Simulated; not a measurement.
# Charge state 0 of O_i (bond centre) in Si (Fd-3m), part 2 of 2

Aim: the structure, spin and electronic states of O_i (bond centre) in Si (Fd-3m) with charge 0. The model is a cell of 216 host atoms with 1 O put in.

Plane-wave PAW DFT, LDA; relaxation and single points of a defect supercell.

So far. Step 2 (Geometry, LDA): Among the bonds that opened: Si109–Si105 2.34 to 3.19 Å.

## 3. Single point on the relaxed structure

Level of this step: plane-wave PAW DFT, LDA; single point of a neutral defect supercell on the structure relaxed with LDA.

This run also reports how far each state near the gap is spread, and the spin density at the nuclei.

Contents of q0_M2.point/input.yaml:

```yaml
crystal:
  checkpoint: "../q0_M2.relax_smeared.run"
  host: checkpoint
basis:
  ecutwfc: 420
  xc_grid: 2
hamiltonian:
  xc: lda
kpoints:
  mp_grid: { grid: [1, 1, 1] }
magnetization:
  spin_polarized: true
  initial_magnetization: 2
  spin_locking: { lock_magnetization: hard }
scf:
  occupations: { method: fermi_dirac, width: 0.01 }
  max_iter: 100
output:
  forces: true
  eigenvalues: true
  charged_corrections:
    epsilon: 13.23
    static_epsilon: 13.23
    defect_position: [0.375, 0.375, 0.375]
  eigenstates: { localisation: true }
  populations: true
  efg: {}
  band_densities: [{ bands: [v1, v1] }, { bands: [c1, c1] }]
  write_density: true
  write_potential: true
  volumetric_format: npy
  elf: true
checkpoint:
  write: "../q0_M2.point.run"
  compress: false
  write_wavefunctions: false
  write_every: 100000
```

The run is started by

```bash
$ dft run input.yaml --threads 4 --pin off --max-ram 14131MiB --backend cpu --events-out ev --progress --plain --runs-dir out
```

Numbers of over 12 decimals in the logs are rounded to 6 here.

The log of the run:

```text
[...]
crystal.checkpoint: the structure is that of <dir>, a `relax` run, at its step 8: its result, under lda at a charge of 0 e; 217 atoms read, 0 with a starting moment; no density is read with it (checkpoint.read); crystal.structure_sha256 for this input is
[...]
Crystal: 217 atoms, lattice volume = 4256.168 Å³
Basis set: ecut = 420 eV, 83119 PW (Γ), exchange–correlation on 240×240×240 points (8 copies of the dense FFT grid, shifted against one another)
Bands: 653, of which v1, the nominal top of the filled ones, is band 435 counted from 1 (434 counted from 0)
Symmetry: 1 space group operations
[...]
k-points: 1
[...]
Starting moments: Σ|m| = 2 μB on 217 of 217 sites
[...]
SCF iter   1: F=—  HF=-132064.602007 eV  |F-HF|=—  |Δ(HF+E_count)|=         —  Δρ=2.95e-2 (↑2.94e-2 ↓2.95e-2)  dr2=3.11e2  dr2_m=1.51e-3  M=2.000 μB ∫|m|=2.000 μB  β_m=0.30  ethr=3.10e-3  ⟨swp⟩=6.0  Hψ=6192  notcnv=0  defer=243
[...]
SCF iter  15: F=-132019.581322 eV  HF=-132019.581322 eV  |F-HF|=1.21e-8  |Δ(HF+E_count)|=   2.27e-8  Δρ=3.72e-7 (↑3.72e-7 ↓2.11e-7)  dr2=2.23e-8  dr2_m=7.79e-10  M=2.000 μB ∫|m|=2.001 μB  ethr=1.15e-11  ⟨swp⟩=20.0  Hψ=12913  notcnv=0
SCF 1 converged in 15 iterations: F = -132019.581322 eV  dr2 = 2.23e-8
[...]
SCF converged after 15 iterations
Stability checked in part: among states of this total moment the steps that led to this state did not find it unstable. No probe was made; neither looks for a lower state of another moment (fixed_total_moment; see scf.lower_state_search)
Magnetization: 2.0000 μB (436.0000 up, 434.0000 down)
Absolute magnetization: 2.0013 μB (∫|ρ↑−ρ↓|, with the PAW one-centre terms)
[...]
Per-site moments (μB) at R_I (Å): [(0.00395957, 0.963841), (0.00337123, 0.961045), (0.00339546, 0.960447), [... 214 left out ...]
Free energy (F): -132019.581322 eV
[...]
Internal energy: -132019.554260 eV  (E = F + TS)
E sigma→0 (E₀):  -132019.567791 eV
Entropy (-TS):   -0.027061 eV (-0.125 meV/atom)
Fermi energy:    6.497403 (↑ 6.772780, ↓ 6.238679) eV
[...]
--- Forces (eV/Å), atoms counted from 1 ---
  atom   1  Si    -0.00062603     0.00057873    -0.00031812
  atom   2  Si     0.00123207    -0.00214645     0.00076893
  [... 13 atoms left out ...]
  atom  16  Si     0.00157273     0.00060271     0.00154349
  [... 14 atoms left out ...]
  atom  31  Si     0.00077395     0.00206993    -0.00055426
  [... 46 atoms left out ...]
  atom  78  Si    -0.00004991     0.00083827     0.00030208
  [... 3 atoms left out ...]
  atom  82  Si    -0.00089875     0.00024307     0.00155746
  [... 22 atoms left out ...]
  atom 105  Si    -0.00125250    -0.00121952     0.00085609
  atom 106  Si    -0.00033439    -0.00045139     0.00044681
  atom 107  Si    -0.00095744    -0.00049422     0.00004896
  atom 108  Si    -0.00136192    -0.00125124    -0.00093165
  atom 109  Si    -0.00050333    -0.00051657    -0.00139974
  [... 107 atoms left out ...]
  atom 217  O      0.00153617     0.00103535     0.00036242
  max |Σ_I F_I| component: 1.62e-5 eV/Å
--- PAW observables at the nuclei: V_zz in 10²¹ V/m², potentials from the cell's mean, atoms counted from 1 ---
  [... 30 lines on atoms farther from the defect left out ...]
  atom  16  Si V_zz =    -0.936344   η = 0.9730   by run symmetry: allowed
            electrostatic potential = -1359.259708 V   contact ρ = 12691.900004 e/Å³   contact ρ_s (e/Å³): all electrons +0.010753, valence +0.012986
  [... 28 lines on atoms farther from the defect left out ...]
  atom  31  Si V_zz =    -0.765544   η = 0.6685   by run symmetry: allowed
[...]
atom  78  Si V_zz =    -0.873241   η = 0.9548   by run symmetry: allowed
[...]
atom  82  Si V_zz =    +0.223946   η = 0.9736   by run symmetry: allowed
[...]
atom 105  Si V_zz =    +2.960998   η = 0.1134   by run symmetry: allowed
[...]
atom 106  Si V_zz =    -0.838164   η = 0.8997   by run symmetry: allowed
[...]
atom 107  Si V_zz =    -0.951539   η = 0.9661   by run symmetry: allowed
[...]
atom 108  Si V_zz =    -0.781255   η = 0.7413   by run symmetry: allowed
[...]
atom 109  Si V_zz =    +2.965851   η = 0.1077   by run symmetry: allowed
[...]
atom 217  O  V_zz =    +8.410640   η = 0.0978   by run symmetry: allowed
[...]
--- Band table (eV) ---
[...]
--- Löwdin populations: 217 sites ---
  site symbol       q [e]    m [muB]
     0     Si      3.9652     0.0093
     1     Si      3.9600     0.0070
  [... 13 atoms left out ...]
    15     Si      3.9819     0.0098
  [... 14 atoms left out ...]
    30     Si      4.0066     0.0077
  [... 46 atoms left out ...]
    77     Si      3.9922     0.0090
  [... 3 atoms left out ...]
    81     Si      3.9566     0.0076
  [... 22 atoms left out ...]
   104     Si      3.4405     0.0239
   105     Si      3.9977     0.0086
   106     Si      3.9783     0.0100
   107     Si      4.0049     0.0079
   108     Si      3.4403     0.0238
  [... 107 atoms left out ...]
   216      O      6.7510     0.0011
  spilling = 0.009361 (of n_electrons = 870.000000)
--- Band densities, each state counted as filled ---
  window                                       electrons  max residual (eV)  cut levels
  bands: [v1, v1]                    1.000000 + 1.000000             8.8e-9           2
  bands: [c1, c1]                    1.000000 + 1.000000             3.9e-4           0
```

The job ended after 20 min (4 threads of Arm Neoverse N1, shared host; peak memory 10 GiB; 81 min of CPU time).

States next to the filling edge at the first k-point, on the run's own zero (eigenstates.tsv). The participation number counts the atoms that a state is spread over, of 217; bands count from 0.

```tsv
spin	band	energy (eV)	occupation	participation	largest share on	share
down	429	5.674	1.00	149.9	Si87	0.01
down	430	5.716	1.00	145.0	Si111	0.01
down	431	5.721	1.00	143.7	Si110	0.01
down	432	6.206	0.96	211.7	Si87	0.01
down	433	6.238	0.52	215.9	Si187	0.01
down	434	6.238	0.51	215.9	Si142	0.01
down	435	6.774	0.00	199.6	Si105	0.01
down	436	6.813	0.00	201.3	Si215	0.01
down	437	6.814	0.00	199.1	Si66	0.01
down	438	6.815	0.00	189.5	Si70	0.01
down	439	6.817	0.00	178.2	Si66	0.01
up	430	5.706	1.00	145.2	Si111	0.01
up	431	5.711	1.00	143.8	Si110	0.01
up	432	6.201	1.00	211.7	Si87	0.01
up	433	6.226	1.00	215.9	Si187	0.01
up	434	6.227	1.00	215.9	Si142	0.01
up	435	6.756	0.84	198.1	Si105	0.01
up	436	6.805	0.04	193.5	Si215	0.01
up	437	6.806	0.03	198.6	Si66	0.01
up	438	6.807	0.03	191.1	Si144	0.01
up	439	6.810	0.02	178.8	Si66	0.01
up	440	6.810	0.02	176.6	Si196	0.01
```

Valence electrons by atom (Löwdin), nearest atoms first, with the excess over far atoms of the same element, which can also hold differences between inequivalent host sites (the log counts sites from 0):

```tsv
atom	distance from the centre (Å)	electrons	excess
O217	0.29	6.751	-
Si105	1.59	3.441	-0.522
Si109	1.60	3.440	-0.522
Si31	3.04	4.007	0.044
Si108	3.05	4.005	0.042
Si106	3.07	3.998	0.035
Si78	3.09	3.992	0.030
Si16	3.11	3.982	0.019
```

The atoms' spheres hold 0.77 of the 2 μB, none over 0.01 μB.

Contact couplings A = (2/3) μ0 ge μB gN μN ρs / (2S h), for each element's most abundant magnetic isotope:

```tsv
atom	isotope	distance from the centre (Å)	contact spin density (e/Å³)	A (MHz)
Si109	29Si	1.60	0.184	-12.1
Si105	29Si	1.59	0.184	-12.1
Si81	29Si	6.15	0.130	-8.6
Si117	29Si	6.15	0.130	-8.5
Si181	29Si	6.16	0.125	-8.2
Si33	29Si	6.15	0.123	-8.1
Si97	29Si	6.16	0.117	-7.7
Si133	29Si	6.16	0.116	-7.6
Si37	29Si	4.82	0.110	-7.3
Si177	29Si	4.82	0.110	-7.2
```

Valence density in the ac plane at fractional y = 0.375, through the centre, with atoms of O within 0.45 Å of it. It is the smooth field of the valence electrons, not physical close to the nuclei.

Ten steps, logarithmic in the rise over the least value, from '0' (0.0 e/Å³) to '9' (5.1 e/Å³), each cell a mean:
```
43321000123445443211001123455443210001233454
32100012334444432100012344444321100112344444
10001223454433210001234454432110011234554432
00112344444321000123344444321000123444443211
11234554432100012234544332100012344544321100
23444443211001123444443210001234444443210001
44544321100112345544321000123345543321000123
44443210001234444432110011234444432100012334
43321000123445443221001123455443210001233454
32100012334444432100012344444321100112344444
10001223454433210001234455432110011234554432
00112344444321000123444444321000123444443211
11234554432100012234554432100012344544321100
23444443211000256654443211001233444443210001
44544321100012489974211000123345443321000123
44443210001223467753100011234444432100012334
43321000123444433210000123455443210001233454
32100012334454321000012344444321100112344444
10001223454443210001234454432110011234554432
00112344444321000123444443221000123444443211
11234554432100012334544332100012344544321100
23444543211001123444443210001233444443210001
44544321100112345544321000123345443321000123
44443210001234444432110011234444432100012334
```
Columns run along a (16.2 Å), rows up along c (16.2 Å). Atoms in or near the plane, at fractional coordinates: O at (0.38, 0.39).

Electrostatic potential energy in the ac plane at fractional y = 0.375, through the centre, with atoms of O within 0.45 Å of it. With pseudopotentials it is smooth inside the atoms' cores, unlike the true potential.

Values in eV, 13 rows by 16 columns, each cell a mean:
```
  0   9   9   1  -3  -3   7  10   6  -5  -3   4   9   8  -3  -3
  9   8  -1  -3  -2   9   9   2  -2  -5   7  10   6  -3  -4   3
  7   0  -6   2   9   9   1  -3  -4   8   9   4  -2  -6   6   9
  0  -9   6   9   7   1  -7   1   9   9   2  -3  -4   8   9   5
 -6   8   9   6   1 -11   5   9   8   2  -7   0   9   9   4  -4
  8   9   6  -3  -8   7   9   6   1  -8   5   9   8   4  -9   0
  9   5 -10  -1   8  10   7  -2 -11   7   9   8   2 -12   4   9
  2 -12   4   8  10   2  -9   2   8   9   7  -4  -8   6   9   8
 -8   5   9   9   5  -2   0   9   9   6 -10  -2   7   9   8  -4
  6   9   8  -4  -6   6   9   9   3 -12   3   7   9   7  -9  -2
  9   7  -7  -1   4   9   9  -3  -6   3   8   9   4 -10   1   7
  4  -8   0   6   9   7  -7  -2   3   9   9  -1  -6   1   8   9
 -4  -1   8   9   5  -6  -1   5   9   8  -5  -2   2   9   9   0
```
Columns run along a (16.2 Å; values clipped at the 3rd and 97th percentile), rows up along c (16.2 Å). Atoms in or near the plane, at fractional coordinates: O at (0.38, 0.39).

ELF in the ac plane at fractional y = 0.375, through the centre, with atoms of O within 0.45 Å of it. It is the smooth field of the valence electrons, not physical close to the nuclei.

Values, 13 rows by 16 columns, each cell a mean:
```
0.50 0.17 0.14 0.46 0.84 0.65 0.27 0.09 0.36 0.72 0.80 0.38 0.10 0.24 0.58 0.88
0.12 0.21 0.56 0.87 0.53 0.21 0.12 0.42 0.84 0.66 0.32 0.09 0.31 0.71 0.80 0.42
0.26 0.70 0.78 0.47 0.14 0.17 0.53 0.86 0.56 0.25 0.11 0.38 0.83 0.67 0.37 0.09
0.82 0.66 0.42 0.10 0.24 0.69 0.77 0.52 0.16 0.16 0.49 0.85 0.58 0.28 0.10 0.35
0.61 0.33 0.10 0.31 0.78 0.66 0.48 0.11 0.20 0.63 0.78 0.54 0.20 0.13 0.48 0.81
0.23 0.12 0.41 0.76 0.65 0.39 0.11 0.28 0.75 0.71 0.50 0.14 0.18 0.62 0.73 0.62
0.15 0.58 0.70 0.69 0.31 0.07 0.26 0.80 0.62 0.43 0.10 0.25 0.71 0.67 0.58 0.15
0.66 0.67 0.63 0.19 0.07 0.55 0.63 0.48 0.32 0.12 0.37 0.71 0.70 0.47 0.12 0.22
0.73 0.52 0.13 0.20 0.50 0.54 0.53 0.11 0.12 0.49 0.66 0.74 0.34 0.10 0.32 0.66
0.38 0.11 0.28 0.59 0.80 0.50 0.07 0.18 0.60 0.69 0.71 0.24 0.11 0.43 0.64 0.79
0.10 0.37 0.64 0.83 0.39 0.12 0.24 0.59 0.78 0.57 0.17 0.14 0.51 0.70 0.75 0.27
0.45 0.72 0.77 0.30 0.09 0.33 0.61 0.85 0.44 0.13 0.20 0.54 0.81 0.62 0.21 0.11
0.84 0.64 0.24 0.10 0.40 0.72 0.80 0.34 0.09 0.29 0.59 0.87 0.48 0.15 0.17 0.49
```
Columns run along a (16.2 Å), rows up along c (16.2 Å). Atoms in or near the plane, at fractional coordinates: O at (0.38, 0.39).

From the caveats of place-levels on the LDA run of this state at the zone centre alone, each cut to its opening words:

- charge 0 (2 μB): its only k-point is the zone centre, where a defect's energies can be off by tenths of an eV or more
- charge 0 (2 μB): its moments are held at its close (magnetization.spin_locking), by a field of 0.267 eV a Bohr magneton, and its energy and levels are of the state that this [...]

## 4. Summary of results

```yaml
charge: 0
total_moment: 2.00 μB, locked in the input
energy_over_the_lowest_state_of_this_charge_uncorrected: 0.51 eV
energy_gained_in_the_first_finished_relaxation_of_this_state_as_set_up: 18.06 eV, from the start as set up
largest_displacement_from_the_places_given_at_the_start: 0.43 Å
neighbours_of_o217: Si 1.62, Si 1.62, Si 2.93, Si 2.96, Si 3.06, Si 3.12 Å
states_at_the_filling_edge: filled in part
```

At charge 0 the cell relaxes by 18.06 eV from its start (a figure that depends in part on that start) in its first finished relaxation; after the last one (LDA) atoms stand up to 0.43 Å from the places given at the start. place-levels (LDA) holds charge 0 at 0 μB (lowest) and 2 μB (0.51 eV over the lowest). Another run of this charge, with another spin or start, lies 0.51 eV lower under LDA at the zone centre alone, so this is not the ground state. The energy fell by 18.058 eV from the randomly displaced start; against the sites as typed, Si105 ends farthest off, by 0.43 Å, once the mean shift is taken out. Under LDA at the zone centre alone, some levels at the filling edge are filled in part, under a smearing of 0.01 eV. Under LDA the spin or a carrier reads as spread out; as far as it is, those hyperfine couplings shrink as the cell grows and aren't those of a centre alone. Limits: LDA makes the gap too small and tends to spread out bound carriers.

[Logs are printed without paths, hosts, clocks, repeated set-up lines and the standing remarks that a program may print on its own settings, such as how far it seeks lower states.]

[Hosts, paths, dates, database ids (printed as entryN), source tags and the programs' standing remarks are cut or masked in the printed files.]

[A defect's name tells the site on which it was built; relaxed atoms can leave that site.]

[For some hosts the program warned that the k-mesh of the response run may be too coarse for force constants and the static dielectric constant; such warnings are not shown here.]
